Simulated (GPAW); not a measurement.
# MnSb: two couplings from three orders, and a test

Can a spin model with two couplings foretell the energy of a further order of MnSb?

Program: GPAW 26.7.0. Level of theory: PBE; plane waves with GPAW's PAW setups, scalar-relativistic. Results are calculated unless marked as measured.

The database entry behind the starting cell differs from later determinations by our own check (a about 0.5 % long), so it need not match the best structure at ambient conditions.

**1. Set-up**

The structure is hexagonal, space group P6_3/mmc (No. 194). The conventional cell has a = 4.150 Å, b = 4.150 Å, c = 5.780 Å, α = 90.00°, β = 90.00°, γ = 120.00°. Mn has 6 Sb at 2.80 Å and 2 Mn at 2.89 Å nearest. Sb has 6 Mn at 2.80 Å nearest. Farther neighbours are not listed.

Structure file:

```cif
data_structure
_symmetry_space_group_name_H-M 'P6_3/mmc'
_symmetry_Int_Tables_number 194
_cell_length_a 4.1500
_cell_length_b 4.1500
_cell_length_c 5.7800
_cell_angle_alpha 90.000
_cell_angle_beta 90.000
_cell_angle_gamma 120.000
_cell_volume 86.21
loop_
_atom_site_label
_atom_site_type_symbol
_atom_site_symmetry_multiplicity
_atom_site_Wyckoff_symbol
_atom_site_fract_x
_atom_site_fract_y
_atom_site_fract_z
_atom_site_occupancy
Mn1 Mn 2 a 0.00000 0.00000 0.00000 1
Sb1 Sb 2 c 0.33333 0.66667 0.25000 1
```

**2. The parallel order**

All energies count from this run.

The input, order1.py:

```python
import json
import numpy as np
from ase import Atoms
from ase.parallel import paropen, parprint
from gpaw import GPAW

atoms = Atoms(['Mn', 'Mn', 'Sb', 'Sb'],
    cell=[[4.15, 0.0, 0.0],
         [-2.075, 3.59400543, 0.0],
         [0.0, 0.0, 5.78]],
    scaled_positions=[[0.0, 0.0, 0.0],
         [0.0, 0.0, 0.5],
         [0.33333333, 0.66666667, 0.25],
         [0.66666667, 0.33333333, 0.75]],
    pbc=True,
    magmoms=[3.5, 3.5, 0.0, 0.0])
atoms.calc = GPAW(mode={'name': 'pw', 'ecut': 550},
    xc='PBE',
    kpts={'size': (8, 8, 8), 'gamma': True},
    occupations={'name': 'fermi-dirac', 'width': 0.05},
    convergence={'density': 1e-05, 'energy': 1e-05},
    maxiter=200,
    symmetry={'tolerance': 1e-4},
    txt='order1.txt')
e = atoms.get_potential_energy(force_consistent=True)
res = {'free_energy': e, 'energy_sigma0': atoms.get_potential_energy(), 'fermi_energy': atoms.calc.get_fermi_level()}
res['moments'] = atoms.get_magnetic_moments().tolist()
res['total'] = atoms.get_magnetic_moment()
parprint('site moments (muB):', np.round(res['moments'], 3))
parprint(f"total moment: {res['total']:.3f} muB")
parprint(f'free energy: {e:.6f} eV')
atoms.calc.write('order1.gpw')
n = atoms.calc.get_pseudo_density()
up, down = (atoms.calc.get_pseudo_density(spin=i) for i in (0, 1))
np.savez('grids.npz', density=n, spin=up - down)
with paropen('results.json', 'w') as f:
    json.dump(res, f)
```

Command:

```console
$ OMP_NUM_THREADS=1 mpirun -n 4 gpaw python order1.py > order1.log
```

Log:

```text
site moments (muB): [ 3.314  3.314 -0.12  -0.12 ]
total moment: 6.675 muB
free energy: -28.217584 eV

--- order1.txt ---
Input parameters:
  mode=PW(ecut=550),
  convergence={'density': 1e-05, 'energy': 1e-05},
  kpts=MonkhorstPack(size=(8, 8, 8), gamma=True),
  maxiter=200,
  occupations=Occupations(name='fermi-dirac', width=0.05),
  symmetry=Symmetry(tolerance=0.0001),
  xc=XC(name='PBE')

[...]
|         23 |         4.255 |     1.000 |         6.559 |     1.000 |
[...]
|         32 |         7.935 |     0.000 |         9.888 |     0.000 |
|         33 |         9.794 |     0.000 |        10.055 |     0.000 |
|         34 |         9.794 |     0.000 |        10.575 |     0.000 |
|        ... |               |           |               |           |
|         43 |        16.455 |     0.000 |        17.847 |     0.000 |

No gap
No difference between direct/indirect transitions

[key lines of the parts left out:]
Free energy:     -28.217584
Converged in 14 steps
dipole moment: (-9.234226, -15.994149, -12.861162)  # |e|*Ang
Fermi level: 7.488
```

The job ended after 1.7 min (4 MPI ranks of Arm Neoverse V1, shared host; peak memory 1.1 GiB; 6.7 min of CPU time).

Spin moment in the augmentation sphere by atom:

```csv
atom,spin moment in the augmentation sphere (μB)
Mn1,3.31
Mn2,3.31
Sb3,-0.12
Sb4,-0.12
```

This step gave:

```
magnetization : 6.675 μB
final state   : ferromagnetic
```

After 14 cycles the largest moment stands at 3.31 μB.

**3. The orders used for the fit**

The other orders were run with the same settings, on meshes that hold the same points. Free energies (smearing 0.05 eV, its entropy term included) are divided by the number of Mn atoms; q is in fractions of the reciprocal vectors of the first run's cell.

```csv
order,atoms,mesh,free energy (eV),eV per Mn,largest moment (μB)
F ++,4,8×8×8,-28.2176,-14.1088,3.31
AF +-,4,8×8×8,-27.9941,-13.9970,3.24
"AF q=(0,1/2,0) +--+",8,8×4×8,-56.0561,-14.0140,3.29
```

**4. Counting neighbours**

With E = −Σ J e_i·e_j over ordered pairs of unit vectors, turning a neighbour from parallel to opposed costs 2J a Mn atom. So an order lies 2 Σ n J over the parallel one, n being the opposed neighbours in each shell.

```csv
shell,distance (Å),neighbours,opposed in AF +-,"opposed in AF q=(0,1/2,0) +--+","opposed in AF q=(0,1/2,1/2) +-+-"
J1,2.89,2,2,2,1
J2,4.15,6,0,4,4
J3,5.06,12,12,4,6
```

Only J1 and J2 are kept.

**5. Solving**

```
2 × 2 × J1 = +111.75 meV    (AF +-)
2 × 2 × J1 + 2 × 4 × J2 = +94.77 meV    (AF q=(0,1/2,0) +--+)
J1 = +27.94 meV
J2 = -2.12 meV
```

**6. The test**

The couplings now give the orders that were left out:

```
2 × 1 × (+27.94) + 2 × 4 × (-2.12) = +38.92 meV    (AF q=(0,1/2,1/2) +-+-)
```

The runs themselves:

```csv
order,atoms,mesh,free energy (eV),eV per Mn,largest moment (μB),over the parallel order (meV),foretold (meV)
"AF q=(0,1/2,1/2) +-+-",8,8×4×8,-55.9945,-13.9986,3.22,+110.17,+38.92
```

**7. Summary of results**

* J1 (Mn–Mn at 2.89 Å): 27.9 meV
* J2 (Mn–Mn at 4.15 Å): -2.12 meV
* largest miss on the orders left out: 71 meV

The model misses the order left out by 71 meV, 64 % of the span of the orders, so it fails: these couplings alone don't describe the crystal. The first dropped shell that the test feels is J3 at 5.06 Å. The site moments spread by 3.0 % over the orders. In a metal couplings reach far, and the mesh was not tested. The couplings are effective ones: further shells with opposed neighbours are folded into them or show in the miss. No mean-field temperature is given: it needs a model that holds, an unfrustrated order and couplings in all three dimensions.

[Logs and program files are shortened in this print: banners, set-up blocks, solver, clock and traceback lines can be left out without a mark of their own.]

[Logs are printed without paths, hosts, clocks, repeated set-up lines and the standing remarks that a program may print on its own settings, such as how far it seeks lower states.]

[Hosts, paths, dates, database ids (printed as entryN), source tags and the programs' standing remarks are cut or masked in the printed files.]

[Where a cell is said to come from a database of computed structures, the database is the Materials Project.]
